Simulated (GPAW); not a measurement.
# CaIn (Pm-3m): the In K absorption edge

What does one-electron theory with a core hole give for the In K edge of CaIn (Pm-3m)?

Method: X-ray absorption from dipole matrix elements to empty bands, plane-wave PAW LDA, in GPAW 26.7.0.

Report form: the programs' logs are mostly left out.

**1. Set-up**

Symmetry: Pm-3m, No. 221, cubic system. Conventional cell: a = 3.843 Å, b = 3.843 Å, c = 3.843 Å, α = 90.00°, β = 90.00°, γ = 90.00°. Nearest to In lie 8 Ca at 3.33 Å. Nearest to Ca lie 8 In at 3.33 Å. Farther neighbours are not listed.

Coordinates:

```
In Ca
1.0
     3.84337    0.00000    0.00000
     0.00000    3.84337    0.00000
     0.00000    0.00000    3.84337
In Ca
1 1
Cartesian
  1.9217 1.9217 1.9217
  0.0000 0.0000 0.0000
```

**2. Ground state of the crystal**

The ground state comes first: it tells whether the system has a gap, which decides how the excited electron is treated.

File scf.py:

```python
import numpy as np
from ase import Atoms
from ase.parallel import parprint, paropen
from gpaw import GPAW, PW, FermiDirac, Mixer, MixerDif, setup_paths
from gpaw.test import gen
setup_paths.insert(0, '.')
gen('In', name='nch1s', xcname='LDA', corehole=(1, 0, 0), write_xml=True)
from gpaw.mpi import world
world.barrier()

atoms = Atoms('InCa',
    cell=[[3.84336532, 0, 0],
     [0, 3.84336532, 0],
     [0, 0, 3.84336532]],
    scaled_positions=[[0.5, 0.5, 0.5],
     [0, 0, 0]],
    pbc=True)
atoms.calc = calc = GPAW(legacy_gpaw=True, mode=PW(430, force_complex_dtype=True), xc='LDA', setups={0: 'nch1s'},
    kpts={'size': (7, 7, 7), 'gamma': True}, occupations=FermiDirac(0.05),
    charge=0, mixer=Mixer(0.1, 5, 50), maxiter=150,
    convergence={'density': 0.0001, 'eigenstates': 1e-6}, txt='scf.txt')
energy = atoms.get_potential_energy() + calc.get_reference_energy()
ef = calc.get_fermi_level()
out = dict(energy=energy, fermi=ef, forces=atoms.get_forces().tolist())
parprint(f'all-electron energy {energy:.4f} eV, Fermi level {ef:.4f} eV')
ev = np.array([[calc.get_eigenvalues(k, s) for k in range(len(calc.get_ibz_k_points()))] for s in range(calc.get_number_of_spins())])
out['homo'], out['lumo'], out['counts'] = ev[ev < ef].max(), ev[ev > ef].min(), sorted(set((ev < ef).sum((0, 2)).tolist()))
out['filled'] = (ev[:, 0] < ef).sum(1).tolist()
import json
with paropen('out.json', 'w') as f:
    json.dump(out, f)
```

Command:

```
> OMP_NUM_THREADS=1 mpirun -n 4 gpaw python scf.py
```

Elapsed: 5.1 s, on 4 MPI ranks of Intel Xeon Platinum 8375C at 2.90GHz (Ice Lake), shared host; peak memory 0.17 GiB.

The mesh shows no gap, so the system is treated as a metal and the core electron is put at the Fermi level (neutral cell).

**3. Spectrum without a core hole, In atom 1**

Without a hole the spectrum is the empty density of states of the right symmetry on the absorber, weighted by matrix elements. It needs only the small cell and serves as the baseline. The data set with a hole of occupation 0 only carries the core orbital.

The absorber has 8 Ca at 3.33 Å and 6 In at 3.84 Å (cube and octahedron, as in bcc, site symmetry m-3m).

File xas.py:

```python
import numpy as np
from ase import Atoms
from ase.parallel import parprint, paropen
from gpaw import GPAW, PW, FermiDirac, Mixer, MixerDif, setup_paths
from gpaw.test import gen
setup_paths.insert(0, '.')
gen('In', name='nch1s', xcname='LDA', corehole=(1, 0, 0), write_xml=True)
from gpaw.mpi import world
world.barrier()

atoms = Atoms('InCa',
    cell=[[3.84336532, 0, 0],
     [0, 3.84336532, 0],
     [0, 0, 3.84336532]],
    scaled_positions=[[0.5, 0.5, 0.5],
     [0, 0, 0]],
    pbc=True)
atoms.calc = calc = GPAW(legacy_gpaw=True, mode=PW(430, force_complex_dtype=True), xc='LDA', setups={0: 'nch1s'},
    kpts={'size': (9, 9, 9), 'gamma': True}, occupations=FermiDirac(0.1),
    charge=0, mixer=Mixer(0.1, 5, 50), maxiter=150,
    convergence={'density': 0.0001, 'eigenstates': 1e-6}, txt='scf.txt')
energy = atoms.get_potential_energy() + calc.get_reference_energy()
ef = calc.get_fermi_level()
out = dict(energy=energy, fermi=ef, forces=atoms.get_forces().tolist())
parprint(f'all-electron energy {energy:.4f} eV, Fermi level {ef:.4f} eV')
ev = np.array([[calc.get_eigenvalues(k, s) for k in range(len(calc.get_ibz_k_points()))] for s in range(calc.get_number_of_spins())])
out['homo'], out['lumo'], out['counts'] = ev[ev < ef].max(), ev[ev > ef].min(), sorted(set((ev < ef).sum((0, 2)).tolist()))
out['filled'] = (ev[:, 0] < ef).sum(1).tolist()

from ase.units import Ha
from gpaw.xas import dipole_matrix_elements
nb = int(calc.get_number_of_electrons() / 2) + 37
top = nb
nscf = calc.fixed_density(kpts={'size': (7, 7, 7), 'gamma': True},
    convergence={'eigenstates': 1.0}, txt='nscf.txt')
nscf.diagonalize_full_hamiltonian(nbands=nb)
cell = atoms.cell.array
ops = [cell.T @ U.T @ np.linalg.inv(cell.T) for U in nscf.wfs.kd.symmetry.op_scc]
E = np.arange(-25, 34, 0.1)
fwhm = np.interp(E, [4, 25], [7.91, 7.91])
Y, X, zero, highest = 0, 0, 1e9, 1e9
for spin in range(nscf.get_number_of_spins()):
    wfs = nscf.wfs
    mine = wfs.bd.get_slice()  # this rank's bands
    A = dipole_matrix_elements(wfs.setups[0])
    eps = np.zeros((wfs.kd.nibzkpts, nb))
    d = np.zeros((3, A.shape[1], wfs.kd.nibzkpts, nb), complex)
    for kpt in wfs.kpt_u:
        if kpt.s == spin and 0 in kpt.P_ani:
            eps[kpt.k, mine] = kpt.eps_n * Ha
            d[:, :, kpt.k, mine] = (kpt.weight * wfs.nspins / 2) ** 0.5 * np.inner(A, kpt.P_ani[0])
    world.sum(eps)
    world.sum(d)
    T = np.einsum('amkn,bmkn->abkn', d, d.conj()).real
    T = sum(np.einsum('ai,ijkn,bj->abkn', R, T, R) for R in ops) / len(ops)
    empty = eps > ef
    zero, highest = min(zero, eps[empty].min()), min(highest, eps[:, top - 1].min())
    lines = [(eps, T, empty)] if spin == 0 else lines + [(eps, T, empty)]
for eps, T, empty in lines:
    f = np.einsum('aakn->akn', T).reshape(3, -1)
    x = eps.ravel() - zero
    w = np.interp(x, E, fwhm) / 2.35482
    g = np.exp(-0.5 * ((E[:, None] - x) / w) ** 2) / (w * (2 * np.pi) ** 0.5)
    Y = Y + (f * empty.ravel()) @ g.T
    X = X + (f * ~empty.ravel()) @ g.T
out.update(E=E.round(2).tolist(), xas=Y.tolist(), xes=X.tolist(), zero=zero, valid=highest - zero, nk=len(eps), nb=nb)
for i in range(0, len(E), 10):
    parprint(f'{E[i]:7.2f}', *(f'{v:10.3e}' for v in Y[:, i]))
import json
with paropen('out.json', 'w') as f:
    json.dump(out, f)
```

Command:

```
> OMP_NUM_THREADS=1 mpirun -n 4 gpaw python xas.py
```

Run time: 19 s. Hardware: 4 MPI ranks; peak memory 0.33 GiB.

The In K spectrum, In atom 1, no core hole (energy from the lowest empty level; intensity scaled to a mean of 1 over the first 20 eV):

```tsv
E (eV)	intensity
-2.0	0.30
-1.0	0.41
0.0	0.53
1.0	0.65
2.0	0.76
3.0	0.87
4.0	0.96
5.0	1.04
6.0	1.10
7.0	1.14
8.0	1.15
9.0	1.14
10.0	1.12
11.0	1.09
12.0	1.06
13.0	1.04
14.0	1.02
15.0	1.02
16.0	1.01
17.0	1.01
18.0	1.00
19.0	0.99
20.0	0.98
21.0	0.97
22.0	0.96
23.0	0.96
24.0	0.98
25.0	0.99
26.0	1.01
27.0	1.02
28.0	1.02
29.0	0.99
30.0	0.93
```

Main maxima below 27 eV (height): 8.2 eV (1.15). A K edge sees empty p states on the absorber.

The same matrix elements for filled bands give the In K emission of In atom 1 (ground-state approximation; energy from the lowest empty level, largest value 1):

```tsv
E (eV)	emission
-24.00	0.00
-23.25	0.00
-22.50	0.00
-21.75	0.00
-21.00	0.00
-20.25	0.00
-19.50	0.00
-18.75	0.00
-18.00	0.00
-17.25	0.00
-16.50	0.00
-15.75	0.00
-15.00	0.00
-14.25	0.00
-13.50	0.00
-12.75	0.01
-12.00	0.02
-11.25	0.03
-10.50	0.04
-9.75	0.07
-9.00	0.11
-8.25	0.17
-7.50	0.24
-6.75	0.33
-6.00	0.44
-5.25	0.57
-4.50	0.69
-3.75	0.81
-3.00	0.91
-2.25	0.98
-1.50	1.00
-0.75	0.98
0.00	0.91
0.75	0.81
1.50	0.69
2.25	0.56
3.00	0.43
```

Emission maxima: -1.4 eV (1.00).

**4. Supercell without a hole, the energy reference**

The photon energy needs a difference of total energies, so the cell and mesh of the coming hole run are first run without a hole.

Changes to scf.py since step 2:

```diff
@@ -10,11 +10,13 @@
 
-atoms = Atoms('InCa',
-    cell=[[3.84336532, 0, 0],
-     [0, 3.84336532, 0],
-     [0, 0, 3.84336532]],
-    scaled_positions=[[0.5, 0.5, 0.5],
-     [0, 0, 0]],
+atoms = Atoms('In2Ca2',
+    cell=[[3.84336532, 0, 3.84336532],
+     [0, 3.84336532, 3.84336532],
+     [-3.84336532, -3.84336532, 0]],
+    scaled_positions=[[0.25, 0.25, 0.75],
+     [0.75, 0.75, 0.25],
+     [0, 0, 0],
+     [0.5, 0.5, 0.5]],
     pbc=True)
 atoms.calc = calc = GPAW(legacy_gpaw=True, mode=PW(430, force_complex_dtype=True), xc='LDA', setups={0: 'nch1s'},
-    kpts={'size': (7, 7, 7), 'gamma': True}, occupations=FermiDirac(0.05),
+    kpts={'size': (6, 6, 6), 'gamma': True}, occupations=FermiDirac(0.1),
     charge=0, mixer=Mixer(0.1, 5, 50), maxiter=150,
```

Command:

```
> OMP_NUM_THREADS=1 mpirun -n 4 gpaw python scf.py
```

Elapsed: 9.4 s, on 4 MPI ranks; peak memory 0.2 GiB; 37 s of CPU time.

Reference energy: -356614.932 eV with the cores included.

**5. Spectrum with XCH, In atom 1**

The holes are 5.4 Å apart. In GPAW the data set carries the hole's charge, so charge=0 means a charged cell and charge=-1 a neutral one. The excited electron is kept in the cell, where it fills the lowest empty states and screens the hole. After the field has converged, empty bands are computed with the density fixed and the dipole matrix elements are summed.

Changes to xas.py since step 3:

```diff
@@ -6,3 +6,3 @@
 setup_paths.insert(0, '.')
-gen('In', name='nch1s', xcname='LDA', corehole=(1, 0, 0), write_xml=True)
+gen('In', name='fch1s', xcname='LDA', corehole=(1, 0, 1), write_xml=True)
 from gpaw.mpi import world
@@ -10,12 +10,14 @@
 
-atoms = Atoms('InCa',
-    cell=[[3.84336532, 0, 0],
-     [0, 3.84336532, 0],
-     [0, 0, 3.84336532]],
-    scaled_positions=[[0.5, 0.5, 0.5],
-     [0, 0, 0]],
+atoms = Atoms('In2Ca2',
+    cell=[[3.84336532, 0, 3.84336532],
+     [0, 3.84336532, 3.84336532],
+     [-3.84336532, -3.84336532, 0]],
+    scaled_positions=[[0.25, 0.25, 0.75],
+     [0.75, 0.75, 0.25],
+     [0, 0, 0],
+     [0.5, 0.5, 0.5]],
     pbc=True)
-atoms.calc = calc = GPAW(legacy_gpaw=True, mode=PW(430, force_complex_dtype=True), xc='LDA', setups={0: 'nch1s'},
-    kpts={'size': (9, 9, 9), 'gamma': True}, occupations=FermiDirac(0.1),
-    charge=0, mixer=Mixer(0.1, 5, 50), maxiter=150,
+atoms.calc = calc = GPAW(legacy_gpaw=True, mode=PW(430, force_complex_dtype=True), xc='LDA', setups={0: 'fch1s'},
+    kpts={'size': (6, 6, 6), 'gamma': True}, occupations=FermiDirac(0.1),
+    charge=-1, mixer=Mixer(0.1, 5, 50), maxiter=150,
     convergence={'density': 0.0001, 'eigenstates': 1e-6}, txt='scf.txt')
@@ -31,10 +33,9 @@
 from gpaw.xas import dipole_matrix_elements
-nb = int(calc.get_number_of_electrons() / 2) + 37
-top = nb
-nscf = calc.fixed_density(kpts={'size': (7, 7, 7), 'gamma': True},
-    convergence={'eigenstates': 1.0}, txt='nscf.txt')
-nscf.diagonalize_full_hamiltonian(nbands=nb)
+nb = int(calc.get_number_of_electrons() / 2) + 71
+top, nb = nb, nb + 8 + nb // 12
+nscf = calc.fixed_density(kpts={'size': (6, 6, 6), 'gamma': True}, nbands=nb,
+    convergence={'bands': top, 'eigenstates': 5e-3}, maxiter=60, txt='nscf.txt')
 cell = atoms.cell.array
 ops = [cell.T @ U.T @ np.linalg.inv(cell.T) for U in nscf.wfs.kd.symmetry.op_scc]
-E = np.arange(-25, 34, 0.1)
+E = np.arange(-6, 34, 0.1)
 fwhm = np.interp(E, [4, 25], [7.91, 7.91])
```

Command:

```
> OMP_NUM_THREADS=1 mpirun -n 4 gpaw python xas.py
```

Wall time 18 s (4 MPI ranks); peak memory 0.26 GiB; 71 s of CPU time.

The In K spectrum, In atom 1, excited-electron core hole (neutral cell) (energy from the lowest empty level; intensity scaled to a mean of 1 over the first 20 eV):

```tsv
E (eV)	intensity
-2.0	0.33
-1.0	0.46
0.0	0.59
1.0	0.72
2.0	0.85
3.0	0.96
4.0	1.05
5.0	1.11
6.0	1.15
7.0	1.16
8.0	1.15
9.0	1.12
10.0	1.08
11.0	1.05
12.0	1.02
13.0	0.99
14.0	0.98
15.0	0.97
16.0	0.97
17.0	0.96
18.0	0.95
19.0	0.94
20.0	0.93
21.0	0.93
22.0	0.94
23.0	0.95
24.0	0.97
25.0	0.99
26.0	1.00
27.0	1.00
28.0	0.99
29.0	0.97
30.0	0.93
```

Main maxima below 27 eV (height): 7.0 eV (1.16) and 26.6 eV (1.00). 

**6. Cell without a hole, the energy reference**

The cell changes for the next run, so it gets a reference energy of its own.

Changes to scf.py since step 4:

```diff
@@ -10,10 +10,8 @@
 
-atoms = Atoms('In2Ca2',
-    cell=[[3.84336532, 0, 3.84336532],
-     [0, 3.84336532, 3.84336532],
-     [-3.84336532, -3.84336532, 0]],
-    scaled_positions=[[0.25, 0.25, 0.75],
-     [0.75, 0.75, 0.25],
-     [0, 0, 0],
-     [0.5, 0.5, 0.5]],
+atoms = Atoms('InCa',
+    cell=[[3.84336532, 0, 0],
+     [0, 3.84336532, 0],
+     [0, 0, 3.84336532]],
+    scaled_positions=[[0.5, 0.5, 0.5],
+     [0, 0, 0]],
     pbc=True)
```

Command:

```
> OMP_NUM_THREADS=1 mpirun -n 4 gpaw python scf.py
```

Run time: 5.1 s. Hardware: 4 MPI ranks; peak memory 0.17 GiB; 19 s of CPU time.

**7. Spectrum with XCH, In atom 1**

A smaller cell brings the holes closer; here they are 3.8 Å apart.

Changed against the first core-hole run: supercell atoms from 4 to 2.

Changes to xas.py since step 5:

```diff
@@ -10,10 +10,8 @@
 
-atoms = Atoms('In2Ca2',
-    cell=[[3.84336532, 0, 3.84336532],
-     [0, 3.84336532, 3.84336532],
-     [-3.84336532, -3.84336532, 0]],
-    scaled_positions=[[0.25, 0.25, 0.75],
-     [0.75, 0.75, 0.25],
-     [0, 0, 0],
-     [0.5, 0.5, 0.5]],
+atoms = Atoms('InCa',
+    cell=[[3.84336532, 0, 0],
+     [0, 3.84336532, 0],
+     [0, 0, 3.84336532]],
+    scaled_positions=[[0.5, 0.5, 0.5],
+     [0, 0, 0]],
     pbc=True)
@@ -33,6 +31,7 @@
 from gpaw.xas import dipole_matrix_elements
-nb = int(calc.get_number_of_electrons() / 2) + 71
-top, nb = nb, nb + 8 + nb // 12
-nscf = calc.fixed_density(kpts={'size': (6, 6, 6), 'gamma': True}, nbands=nb,
-    convergence={'bands': top, 'eigenstates': 5e-3}, maxiter=60, txt='nscf.txt')
+nb = int(calc.get_number_of_electrons() / 2) + 37
+top = nb
+nscf = calc.fixed_density(kpts={'size': (7, 7, 7), 'gamma': True},
+    convergence={'eigenstates': 1.0}, txt='nscf.txt')
+nscf.diagonalize_full_hamiltonian(nbands=nb)
 cell = atoms.cell.array
```

Command:

```
> OMP_NUM_THREADS=1 mpirun -n 4 gpaw python xas.py
```

The job ended after 18 s (4 MPI ranks; peak memory 0.33 GiB; 72 s of CPU time).

These settings depart from the first run's and aren't meant as converged.

Against the first run the r.m.s. difference is 2 %. The highest intensity below 24 eV goes from 7.0 eV (1.16) to 7.6 eV (1.15).

```tsv
E (eV)	first run	this run
-2.0	0.33	0.37
-0.5	0.52	0.55
1.0	0.72	0.74
2.5	0.90	0.90
4.0	1.05	1.02
5.5	1.13	1.11
7.0	1.16	1.15
8.5	1.14	1.15
10.0	1.08	1.11
11.5	1.03	1.06
13.0	0.99	1.02
14.5	0.98	0.99
16.0	0.97	0.96
17.5	0.96	0.94
19.0	0.94	0.91
20.5	0.93	0.90
22.0	0.94	0.92
23.5	0.96	0.95
25.0	0.99	0.99
26.5	1.00	1.01
28.0	0.99	0.99
29.5	0.95	0.91
```

**8. With and without the hole**

Both curves are counted from their own zero, so only the shift of weight within the empty states shows.

```tsv
E (eV)	no hole	XCH
-2.0	0.30	0.33
-1.0	0.41	0.46
0.0	0.53	0.59
1.0	0.65	0.72
2.0	0.76	0.85
3.0	0.87	0.96
4.0	0.96	1.05
5.0	1.04	1.11
6.0	1.10	1.15
7.0	1.14	1.16
8.0	1.15	1.15
9.0	1.14	1.12
10.0	1.12	1.08
11.0	1.09	1.05
12.0	1.06	1.02
13.0	1.04	0.99
14.0	1.02	0.98
15.0	1.02	0.97
16.0	1.01	0.97
17.0	1.01	0.96
18.0	1.00	0.95
19.0	0.99	0.94
20.0	0.98	0.93
21.0	0.97	0.93
22.0	0.96	0.94
23.0	0.96	0.95
24.0	0.98	0.97
25.0	0.99	0.99
26.0	1.01	1.00
27.0	1.02	1.00
28.0	1.02	0.99
29.0	0.99	0.97
30.0	0.93	0.93
```

With each curve scaled to its own mean, the area from −2 to 6 eV with the hole is 6.5 against 5.9, and the centre of weight from −1 to 20 eV moves by -0.3 eV (first and strongest maxima below 20 eV: 8.2 eV (1.15) without the hole, 7.0 eV (1.16) with it), a small effect on these measures.

**9. Outcome**

```yaml
absorber_and_edge: In K, atom 1 of the ground-state input (counted from 1)
surroundings: 8 Ca at 3.33 Å and 6 In at 3.84 Å (cube and octahedron, as in bcc, site symmetry m-3m)
highest_intensity_below_24_ev: 7.0 eV above the zero, height 1.16
```

In words: The In K edge of atom 1, with 8 Ca at 3.33 Å and 6 In at 3.84 Å (cube and octahedron, as in bcc, site symmetry m-3m), has its highest intensity of the first 24 eV at 7.0 eV above the zero, 1.2 times the mean level of the first 20 eV (Gaussian full width 7.91 eV). With each curve scaled to its own mean, the area from −2 to 6 eV with the hole is 6.5 against 5.9, and the centre of weight from −1 to 20 eV moves by -0.3 eV (first and strongest maxima below 20 eV: 8.2 eV (1.15) without the hole, 7.0 eV (1.16) with it), a small effect on these measures. A cell with holes 3.8 Å apart changes the curve by 2 % r.m.s. (2 % after the best shift). The script folds with a Gaussian, whereas the core hole's own line is a Lorentzian, so the onset is too steep and the first peak too high. The holes are only 5.4 Å apart, so the shape is probably not converged with cell size; no larger cell was run here. Lifetime broadening is put in by hand, and intensities beyond about 20 eV depend on it and on the partial waves. The structure is a computed Materials Project entry and may be a hypothetical form.

[Logs are printed without paths, hosts, clocks, repeated set-up lines and the standing remarks that a program may print on its own settings, such as how far it seeks lower states.]

[Hosts, paths, dates, database ids (printed as entryN), source tags and the programs' standing remarks are cut or masked in the printed files.]

[Lists of maxima count a maximum above −3 eV only where it reaches 4 % of the highest in the window and stands out from its surroundings by 2 % of it (1.5 % where it reaches 55 %); shoulders and weaker maxima are passed over, and of the rest the first, up to two pre-edge ones and the few strongest are named.]
